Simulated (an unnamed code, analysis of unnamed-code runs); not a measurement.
# Al3GaN4 (Pm), V_N hop (3.1 Å): attempt frequency at charge 0

Aim: the prefactor of a hop in Al3GaN4 (Pm) (V_N hop (3.1 Å), charge 0) from the modes of the moving atom at the start and at the top of a path found beforehand. Model: a cell of 96 host atoms with 1 N taken out.

Method: plane-wave PAW DFT, PBEsol; finite-difference force constants of the moving atom alone, in the unnamed code.

## 1. The starting structure

The cell holds 95 atoms: 36 Al, 12 Ga and 47 N. Cell: a = 10.087 Å, b = 9.390 Å, c = 10.836 Å, α = 90.0°, β = 90.0°, γ = 90.0°. It derives from Al3GaN4 (space group Pm). Nearest the centre at fractional (0.558, 0.583, 0.708): Al90 at 1.03 Å, N92 at 1.60 Å, Al75 at 2.40 Å, Al74 at 2.47 Å, Ga91 at 2.47 Å, Al73 at 2.53 Å, N93 at 2.66 Å, N95 at 2.69 Å.

The cell's shortest repeat is 9.4 Å.

## 2. Vibrations of the moving atom at the start point

Harmonic transition-state theory takes the prefactor from the modes at the minimum and at the top. Only the moving atom is displaced, by 0.02 Å, which takes six displaced runs and a reference; the host's atoms are held.

q0_M1.start.modes/input.yaml reads:

```yaml
crystal:
  lattice:
    - [10.08692303, 0.0, 0.00025291]
    - [0.0, 9.39015873, 0.0]
    - [-0.00644803, 0.0, 10.83602103]
  atoms:
    - { symbol: Al, position: [0.24999024, 0.16666165, 0.08426323] }
    - { symbol: Al, position: [0.00063237, 0.1670881, 0.41690199] }
    - { symbol: Al, position: [0.00047843, 0.0002132, 0.16549419] }
    - { symbol: Ga, position: [0.24959171, 0.00019577, 0.33343777] }
    - { symbol: "N", position: [0.05550901, 0.00021812, 0.33284154] }
    - { symbol: "N", position: [0.06121449, 0.16666025, 0.08301025] }
    - { symbol: "N", position: [0.31265891, 0.16645607, 0.42094223] }
    - { symbol: "N", position: [0.31174218, 0.00020503, 0.16384645] }
    - { symbol: Al, position: [0.24847319, 0.16606816, 0.5839421] }
    - { symbol: Al, position: [-0.00033287, 0.16666813, 0.916947] }
    - { symbol: Al, position: [-0.00182945, 0.00019331, 0.66521879] }
    - { symbol: Ga, position: [0.24855811, 0.00016532, 0.83321245] }
    - { symbol: "N", position: [0.05449301, 0.00019653, 0.83236429] }
    - { symbol: "N", position: [0.0592951, 0.16677325, 0.58334323] }
    - { symbol: "N", position: [0.31174668, 0.1666884, 0.92060559] }
    - { symbol: "N", position: [0.31058743, 0.00020276, 0.66338914] }
    - { symbol: Al, position: [0.25022639, 0.50016776, 0.08409225] }
    - { symbol: Al, position: [0.0049404, 0.50021637, 0.41547841] }
    - { symbol: Al, position: [0.00149666, 0.3334645, 0.16550086] }
    - { symbol: Ga, position: [0.25307669, 0.33390586, 0.33415818] }
    - { symbol: "N", position: [0.0589135, 0.33296377, 0.33252871] }
    - { symbol: "N", position: [0.06148428, 0.50020098, 0.08314535] }
    - { symbol: "N", position: [0.3196284, 0.50024828, 0.4230485] }
    - { symbol: "N", position: [0.31204878, 0.33360278, 0.16340201] }
    - { symbol: Al, position: [0.25159854, 0.50021132, 0.58529711] }
    - { symbol: Al, position: [-0.00052177, 0.50021927, 0.91733976] }
    - { symbol: Al, position: [-0.00062614, 0.33455836, 0.66468184] }
    - { symbol: Ga, position: [0.24756568, 0.33327409, 0.83437575] }
    - { symbol: "N", position: [0.05363319, 0.3336652, 0.83258737] }
    - { symbol: "N", position: [0.06214312, 0.50021962, 0.58247071] }
    - { symbol: "N", position: [0.31167793, 0.50023635, 0.92039996] }
    - { symbol: "N", position: [0.30762661, 0.33168975, 0.66443574] }
    - { symbol: Al, position: [0.24997567, 0.83369188, 0.08430032] }
    - { symbol: Al, position: [0.0006954, 0.83337654, 0.4169206] }
    - { symbol: Al, position: [0.00150406, 0.66693846, 0.16553031] }
    - { symbol: Ga, position: [0.25309135, 0.66647049, 0.33416094] }
    - { symbol: "N", position: [0.05893669, 0.66745006, 0.33255136] }
    - { symbol: "N", position: [0.06119784, 0.83372759, 0.0830277] }
    - { symbol: "N", position: [0.31263484, 0.8340374, 0.42091904] }
    - { symbol: "N", position: [0.31205023, 0.66675647, 0.16341638] }
    - { symbol: Al, position: [0.2484924, 0.83434404, 0.5839481] }
    - { symbol: Al, position: [-0.00033763, 0.83374934, 0.91696158] }
    - { symbol: Al, position: [-0.00062711, 0.66589728, 0.66467386] }
    - { symbol: Ga, position: [0.24752689, 0.66710239, 0.83440421] }
    - { symbol: "N", position: [0.05360158, 0.66674224, 0.83259213] }
    - { symbol: "N", position: [0.05936925, 0.83363364, 0.58335552] }
    - { symbol: "N", position: [0.31170283, 0.8337779, 0.92064355] }
    - { symbol: "N", position: [0.30760604, 0.66875689, 0.66445928] }
    - { symbol: Al, position: [0.75013043, 0.16663764, 0.0827692] }
    - { symbol: Al, position: [0.50034272, 0.1677404, 0.41859615] }
    - { symbol: Al, position: [0.50072876, 0.00024556, 0.16756052] }
    - { symbol: Ga, position: [0.7498409, 0.00018776, 0.3328947] }
    - { symbol: "N", position: [0.55570428, 0.00028759, 0.33530341] }
    - { symbol: "N", position: [0.56122386, 0.1659407, 0.08405627] }
    - { symbol: "N", position: [0.81260674, 0.16713143, 0.41969748] }
    - { symbol: "N", position: [0.81158232, 0.00020936, 0.16272232] }
    - { symbol: Al, position: [0.74809645, 0.16840804, 0.5829487] }
    - { symbol: Al, position: [0.49973505, 0.16568637, 0.91844874] }
    - { symbol: Al, position: [0.49922405, 0.00020922, 0.66629508] }
    - { symbol: Ga, position: [0.74845856, 0.00013983, 0.83236491] }
    - { symbol: "N", position: [0.55449824, 0.00021405, 0.83314986] }
    - { symbol: "N", position: [0.5590132, 0.17188954, 0.58565571] }
    - { symbol: "N", position: [0.81204414, 0.16669653, 0.91891881] }
    - { symbol: "N", position: [0.80880402, 0.00016691, 0.66187765] }
    - { symbol: Al, position: [0.75035664, 0.50018009, 0.08312371] }
    - { symbol: Al, position: [0.51025543, 0.50011074, 0.41726795] }
    - { symbol: Al, position: [0.50076909, 0.33330398, 0.16481057] }
    - { symbol: Ga, position: [0.75096862, 0.33295012, 0.33135458] }
    - { symbol: "N", position: [0.5567729, 0.33174678, 0.33140274] }
    - { symbol: "N", position: [0.56140273, 0.50022426, 0.08357312] }
    - { symbol: "N", position: [0.81917052, 0.50019422, 0.41353957] }
    - { symbol: "N", position: [0.81254116, 0.33305537, 0.16163471] }
    - { symbol: Al, position: [0.74852238, 0.50013901, 0.57390356] }
    - { symbol: Al, position: [0.49986733, 0.50026108, 0.91722045] }
    - { symbol: Al, position: [0.49596049, 0.34092498, 0.67142098] }
    - { symbol: Ga, position: [0.74941614, 0.33395638, 0.83241771] }
    - { symbol: "N", position: [0.55613694, 0.33205422, 0.83656516] }
    - { symbol: "N", position: [0.81208043, 0.50023331, 0.91954077] }
    - { symbol: "N", position: [0.80865688, 0.33622775, 0.66110903] }
    - { symbol: Al, position: [0.75014506, 0.83372165, 0.08282512] }
    - { symbol: Al, position: [0.50028375, 0.8327822, 0.41849724] }
    - { symbol: Al, position: [0.50078299, 0.66709217, 0.16491658] }
    - { symbol: Ga, position: [0.75101579, 0.66737859, 0.33140512] }
    - { symbol: "N", position: [0.55682414, 0.66864086, 0.33158776] }
    - { symbol: "N", position: [0.56124415, 0.83453165, 0.08426517] }
    - { symbol: "N", position: [0.81265981, 0.83338428, 0.41971046] }
    - { symbol: "N", position: [0.81253977, 0.667312, 0.16167588] }
    - { symbol: Al, position: [0.74806752, 0.83196517, 0.58289803] }
    - { symbol: Al, position: [0.49970135, 0.83485256, 0.91858399] }
    - { symbol: Al, position: [0.49586772, 0.65968701, 0.67158879] }
    - { symbol: Ga, position: [0.74938781, 0.66638617, 0.83239042] }
    - { symbol: "N", position: [0.55606758, 0.66856783, 0.83672787] }
    - { symbol: "N", position: [0.55888909, 0.8285968, 0.58537064] }
    - { symbol: "N", position: [0.8120575, 0.83371143, 0.91895926] }
    - { symbol: "N", position: [0.80864927, 0.66412769, 0.66105116] }
  symmetry: { detect: false }
basis:
  ecutwfc: 420
  xc_grid: 2
hamiltonian:
  xc: pbesol
kpoints:
  mp_grid: { grid: [1, 1, 1], shift: [0.25, 0.25, 0.25] }
magnetization:
  spin_polarized: true
  initial_magnetization: 1
  spin_locking: { lock_magnetization: hard }
scf:
  occupations: { method: fixed }
  max_iter: 150
phonons:
  supercell: [1, 1, 1]
  displaced_sites: [91]
  amplitude: 0.02
```

Run with:

```sh
$ dft run input.yaml --threads 32 --pin off --max-ram 84787MiB --backend cuda --events-out ev --progress --plain --runs-dir out --max-vram 78GiB
```

Numbers of over 12 decimals in the logs are rounded to 6 here.

The log of the run:

```text
Engine: dft, aarch64-unknown-linux-gnu
[...]
Pseudopotential: Al, paw, valence charge 3, recommended cutoff 420 eV (normal), Al.paw
Pseudopotential: Ga, paw, valence charge 13, recommended cutoff 420 eV (normal), Ga.paw
Pseudopotential: N, paw, valence charge 5, recommended cutoff 420 eV (normal), N.paw
Functional definition: PBEsol
[...]
Crystal: 95 atoms, lattice volume = 1026.364 Å³
Basis set: ecut = 420 eV, 20007 PW (Γ), exchange–correlation on 144×128×150 points (8 copies of the dense FFT grid, shifted against one another)
Bands: 345, of which v1, the nominal top of the filled ones, is band 250 counted from 1 (249 counted from 0)
[...]
k-points: 1
[...]
Functional: x = pbesol(κ = 0.804, μ = 0.123457), c = pbesol(β = 0.046)
SCF 1 converged in 11 iterations: F = -81703.768568 eV  dr2 = 2.11e-8
[...]
SCF iter   1: F=—  HF=-81703.767831 eV  |F-HF|=—  |Δ(HF+E_count)|=         —  Δρ=7.92e-7 (↑7.92e-7 ↓7.82e-7)  dr2=2.19e-8  dr2_m=2.50e-11  M=1.000 μB ∫|m|=1.081 μB  β_m=0.30  ethr=3.15e-8  ⟨swp⟩=3.5   [...]
[...]
spin=Collinear: Resta preconditioning applied to the charge; magnetization (m = ρ↑ − ρ↓) channel mixes plain (no charge-response kernel on spin).
SCF iter   2: F=—  HF=-81703.768568 eV  |F-HF|=—  |Δ(HF+E_count)|=   7.37e-4  Δρ=4.80e-7 (↑4.80e-7 ↓4.76e-7)  dr2=6.44e-9  dr2_m=1.33e-11  M=1.000 μB ∫|m|=1.081 μB  β_m=0.45  ethr=4.40e-12  ⟨swp⟩=3.0  [...]
[...]
SCF 2 converged in 4 iterations: F = -81703.768568 eV  dr2 = 2.06e-10
[...]
SCF 8 converged in 6 iterations: F = -81703.764659 eV  dr2 = 5.51e-11
SCF converged after 4 iterations
[...]
--- Phonons: 6 displaced members + reference (amplitude 0.02 Å, Σ member SCF iterations 45) ---
  symmetry images taken by strict's conditions (phonons.symmetry_images: auto; settled by no image being taken that strict refuses)
  force constants formed among 1 of 95 sites (N 91); the other 94 at rest. The modes move the named sites alone.
  the frequencies, the zero-point energy and the sums are of the block with the acoustic sum rule laid on its rows. Row sums over every site: 7.6e-5 eV/Å² at the most
  transpose residual: 4.0e-3 eV/Å²
  largest component of a force at the reference: 2.4e-3 eV/Å on a named site, 5.8e-3 eV/Å on a site at rest
  frequencies among the named sites at Γ of the cell (cm⁻¹): 597.28 610.71 625.87
  unstable modes among the named sites: 0
  frequencies as built, with no sum rule (cm⁻¹): 597.28 610.71 625.87
  zero-point energy: 0.113685 eV/cell   skipped modes (ω ≤ 0): 0
  not written: the harmonic force-constant file, the file of eigenvectors (these modes' are written with the force constants), the density of states and the dispersion, which are of every site
[...]
```

The job ended after 5.6 s (1 × NVIDIA GB200 with 32 threads of Arm Neoverse V2, shared host; peak memory 2.4 GiB; 22 s of CPU time).

This step gave:

| Item | Value |
| --- | --- |
| free energy | -81703.7686 eV |
| total moment | 1 μB |
| integral of the absolute spin density | 1.087 μB |
| spin contamination | 0.004319 |
| frequencies of moving atom | 597.3, 610.7, 625.9 cm⁻¹ (negative: imaginary) |

The three modes are 597, 611 and 626 cm⁻¹: all real, a minimum for this atom with the others held.

## 3. Vibrations of the moving atom at the top of the path

The same at the top, where the mode along the path should be imaginary.

q0_M1.top.modes/input.yaml reads:

```yaml
crystal:
  lattice:
    - [10.08692303, 0.0, 0.00025291]
    - [0.0, 9.39015873, 0.0]
    - [-0.00644803, 0.0, 10.83602103]
  atoms:
    - { symbol: Al, position: [0.24877858, 0.16616498, 0.08391262] }
    - { symbol: Al, position: [-0.00021308, 0.16898338, 0.41757081] }
    - { symbol: Al, position: [1.292e-05, 8.254e-05, 0.16570566] }
    - { symbol: Ga, position: [0.24866633, 0.00245835, 0.33271167] }
    - { symbol: "N", position: [0.05494515, 0.00207554, 0.3330418] }
    - { symbol: "N", position: [0.06077185, 0.16702188, 0.08446096] }
    - { symbol: "N", position: [0.31158726, 0.16969424, 0.4192068] }
    - { symbol: "N", position: [0.31082798, -0.00056328, 0.1629007] }
    - { symbol: Al, position: [0.25168024, 0.1711306, 0.5835506] }
    - { symbol: Al, position: [0.00196075, 0.16536085, 0.91785839] }
    - { symbol: Al, position: [-5.613e-05, 0.0027848, 0.66528541] }
    - { symbol: Ga, position: [0.24882557, -0.00216546, 0.83167318] }
    - { symbol: "N", position: [0.05512926, -0.00194337, 0.83260048] }
    - { symbol: "N", position: [0.06194724, 0.16995182, 0.58383205] }
    - { symbol: "N", position: [0.31007086, 0.16312121, 0.92051699] }
    - { symbol: "N", position: [0.31181048, 0.00294844, 0.6620076] }
    - { symbol: Al, position: [0.25259795, 0.50017003, 0.07980971] }
    - { symbol: Al, position: [-0.00394834, 0.50194738, 0.41948498] }
    - { symbol: Al, position: [-0.00024726, 0.33453354, 0.16531117] }
    - { symbol: Ga, position: [0.24760533, 0.33521652, 0.33066409] }
    - { symbol: "N", position: [0.05307515, 0.33620175, 0.33311942] }
    - { symbol: "N", position: [0.06272229, 0.50017949, 0.08163666] }
    - { symbol: "N", position: [0.31006569, 0.50155958, 0.41712874] }
    - { symbol: "N", position: [0.31154512, 0.33360948, 0.16099012] }
    - { symbol: Al, position: [0.24909619, 0.50082336, 0.58122185] }
    - { symbol: Al, position: [-0.00022911, 0.49996852, 0.91609841] }
    - { symbol: Al, position: [-0.00096832, 0.3358042, 0.66628799] }
    - { symbol: Ga, position: [0.25154004, 0.33239953, 0.83285356] }
    - { symbol: "N", position: [0.05687568, 0.33270644, 0.83316903] }
    - { symbol: "N", position: [0.06100587, 0.50161327, 0.58386958] }
    - { symbol: "N", position: [0.3199606, 0.5004642, 0.91585102] }
    - { symbol: "N", position: [0.31596549, 0.33807055, 0.6632458] }
    - { symbol: Al, position: [0.24955266, 0.83305283, 0.08248571] }
    - { symbol: Al, position: [-0.00089186, 0.83526618, 0.41650077] }
    - { symbol: Al, position: [0.00043963, 0.66609269, 0.16506874] }
    - { symbol: Ga, position: [0.24765099, 0.66815806, 0.33093833] }
    - { symbol: "N", position: [0.05333444, 0.66755634, 0.33305471] }
    - { symbol: "N", position: [0.06058307, 0.83334362, 0.08246749] }
    - { symbol: "N", position: [0.31199891, 0.83489522, 0.41794536] }
    - { symbol: "N", position: [0.31098125, 0.66652504, 0.16117093] }
    - { symbol: Al, position: [0.24811785, 0.83849573, 0.58071616] }
    - { symbol: Al, position: [-0.00146776, 0.83089297, 0.91617849] }
    - { symbol: Al, position: [0.00193344, 0.66984173, 0.66531471] }
    - { symbol: Ga, position: [0.25194802, 0.66534691, 0.83082298] }
    - { symbol: "N", position: [0.05813165, 0.66598042, 0.83230338] }
    - { symbol: "N", position: [0.06087729, 0.83699986, 0.58215024] }
    - { symbol: "N", position: [0.31501319, 0.83133267, 0.91870655] }
    - { symbol: "N", position: [0.30879454, 0.67066226, 0.65861104] }
    - { symbol: Al, position: [0.75030898, 0.16559041, 0.08512871] }
    - { symbol: Al, position: [0.49969197, 0.17269421, 0.41874975] }
    - { symbol: Al, position: [0.49965726, 0.00015998, 0.16947198] }
    - { symbol: Ga, position: [0.74926243, 0.00250736, 0.33357597] }
    - { symbol: "N", position: [0.55514703, 0.0049232, 0.33528577] }
    - { symbol: "N", position: [0.56138785, 0.16309556, 0.08748367] }
    - { symbol: "N", position: [0.81186405, 0.16917355, 0.42082017] }
    - { symbol: "N", position: [0.81162554, -0.00107651, 0.1640277] }
    - { symbol: Al, position: [0.7493528, 0.17084776, 0.58434789] }
    - { symbol: Al, position: [0.4977117, 0.15294165, 0.9240274] }
    - { symbol: Al, position: [0.50044935, 0.00408776, 0.66584234] }
    - { symbol: Ga, position: [0.75042488, -0.00240912, 0.83373233] }
    - { symbol: "N", position: [0.55598683, -0.0073004, 0.83247708] }
    - { symbol: "N", position: [0.56067442, 0.1750664, 0.58567226] }
    - { symbol: "N", position: [0.81520814, 0.16217292, 0.92251175] }
    - { symbol: "N", position: [0.81078251, 0.00383404, 0.66325744] }
    - { symbol: Al, position: [0.75005316, 0.49994463, 0.08280313] }
    - { symbol: Al, position: [0.49897922, 0.50448405, 0.41351517] }
    - { symbol: Al, position: [0.5007402, 0.33374009, 0.16254965] }
    - { symbol: Ga, position: [0.74862374, 0.33682344, 0.33509342] }
    - { symbol: "N", position: [0.55455386, 0.33694021, 0.33071177] }
    - { symbol: "N", position: [0.56146498, 0.50022529, 0.0770568] }
    - { symbol: "N", position: [0.80606302, 0.50261343, 0.42797393] }
    - { symbol: "N", position: [0.81064845, 0.33393017, 0.16417895] }
    - { symbol: Al, position: [0.74043077, 0.50712415, 0.59768925] }
    - { symbol: Al, position: [0.50969553, 0.49031544, 0.90401307] }
    - { symbol: Al, position: [0.50584925, 0.34101625, 0.67971901] }
    - { symbol: Ga, position: [0.74922149, 0.32729665, 0.83650571] }
    - { symbol: "N", position: [0.55765359, 0.30868342, 0.84447392] }
    - { symbol: "N", position: [0.81203744, 0.49813272, 0.91946027] }
    - { symbol: "N", position: [0.8098071, 0.33589678, 0.66560441] }
    - { symbol: Al, position: [0.75051725, 0.83209425, 0.08430119] }
    - { symbol: Al, position: [0.49982921, 0.8367885, 0.41320954] }
    - { symbol: Al, position: [0.49992986, 0.66554172, 0.16122043] }
    - { symbol: Ga, position: [0.74859591, 0.66762542, 0.33427546] }
    - { symbol: "N", position: [0.55470355, 0.67075877, 0.32775029] }
    - { symbol: "N", position: [0.56154955, 0.8349992, 0.08605967] }
    - { symbol: "N", position: [0.81167473, 0.83560892, 0.41955065] }
    - { symbol: "N", position: [0.8116355, 0.66539362, 0.16404323] }
    - { symbol: Al, position: [0.751262, 0.83707408, 0.58333005] }
    - { symbol: Al, position: [0.503014, 0.83181807, 0.92122011] }
    - { symbol: Al, position: [0.49233803, 0.66572673, 0.63688995] }
    - { symbol: Ga, position: [0.73838859, 0.65999804, 0.82934638] }
    - { symbol: "N", position: [0.58314361, 0.53889732, 0.72991692] }
    - { symbol: "N", position: [0.56125505, 0.83871326, 0.57969373] }
    - { symbol: "N", position: [0.80975266, 0.82864002, 0.91946648] }
    - { symbol: "N", position: [0.81541738, 0.67469067, 0.6637903] }
  symmetry: { detect: false }
basis:
  ecutwfc: 420
  xc_grid: 2
hamiltonian:
  xc: pbesol
kpoints:
  mp_grid: { grid: [1, 1, 1], shift: [0.25, 0.25, 0.25] }
magnetization:
  spin_polarized: true
  initial_magnetization: 1
  spin_locking: { lock_magnetization: hard }
scf:
  occupations: { method: fixed }
  max_iter: 150
phonons:
  supercell: [1, 1, 1]
  displaced_sites: [91]
  amplitude: 0.02
```

The log of the run:

```text
[...]
Crystal: 95 atoms, lattice volume = 1026.364 Å³
Basis set: ecut = 420 eV, 20007 PW (Γ), exchange–correlation on 144×128×150 points (8 copies of the dense FFT grid, shifted against one another)
Bands: 345, of which v1, the nominal top of the filled ones, is band 250 counted from 1 (249 counted from 0)
[...]
k-points: 1
[...]
SCF 1 converged in 13 iterations: F = -81701.239769 eV  dr2 = 1.78e-9
[...]
SCF iter   1: F=—  HF=-81701.239000 eV  |F-HF|=—  |Δ(HF+E_count)|=         —  Δρ=2.70e-7 (↑2.68e-7 ↓2.70e-7)  dr2=2.54e-9  dr2_m=1.20e-10  M=1.000 μB ∫|m|=1.102 μB  β_m=0.30  ethr=3.38e-8  ⟨swp⟩=3.0   [...]
[...]
SCF 2 converged in 3 iterations: F = -81701.239769 eV  dr2 = 1.78e-10
[...]
SCF 8 converged in 7 iterations: F = -81701.239056 eV  dr2 = 1.52e-11
SCF converged after 3 iterations
[...]
transpose residual: 3.0e-3 eV/Å²
[...]
frequencies among the named sites at Γ of the cell (cm⁻¹): -221.83 438.87 733.43
  unstable modes among the named sites: 1
  frequencies as built, with no sum rule (cm⁻¹): -221.83 438.87 733.42
  zero-point energy: 0.072673 eV/cell   skipped modes (ω ≤ 0): 1, of them read as no rigid motion or as one in doubt: 1 (1.000e0 modes/cell left out, lowest -221.83 cm⁻¹)
[...]
```

Run time: 4.2 s. Hardware: 1 × NVIDIA GB200 with 32 threads; peak memory 2.3 GiB.

Numbers from this step:

```yaml
free_energy: -81701.2398 eV
total_moment: 1 μB
integral_of_the_absolute_spin_density: 1.107 μB
spin_contamination: 0.005699
frequencies_of_moving_atom: -221.8, 438.9, 733.4 cm⁻¹ (negative: imaginary)
```

The three modes are 222i, 439 and 733 cm⁻¹: one imaginary, a saddle of first order for this atom with the others held.

## 4. Attempt frequency and hop rate

Analysis of the runs above: harmonic transition-state theory from the moving atom's modes alone (Vineyard), PBEsol.

It gives:

| Quantity | Value |
| --- | --- |
| attempt frequency | 21.26 THz |

Hop rate against temperature:

```csv
temperature (K),hop rate (1/s)
200,4.0e-51
300,7.0e-30
400,2.9e-19
600,1.2e-8
800,0.00249
1000,3.83
```

## 5. Results

```yaml
attempt_frequency_attempt_frequency_and_hop_rate: 21.3 THz
```

The attempt frequency, the product of the three frequencies at the start over that of the two real ones at the top (Vineyard), is 21.3 THz. With the barrier of 2.53 eV it gives 1.2e-08 hops a second at 600 K along this one path; equivalent neighbouring sites multiply that. The host's atoms were held, though they move along the path too, so the prefactor is rough. What this leaves open: one k-point off the zone centre stands for the whole zone; PBEsol makes the gap too small and tends to spread out bound carriers.

[Logs are printed without paths, hosts, clocks, repeated set-up lines and the standing remarks that a program may print on its own settings, such as how far it seeks lower states.]

[Hosts, paths, dates, database ids (printed as entryN), source tags and the programs' standing remarks are cut or masked in the printed files.]
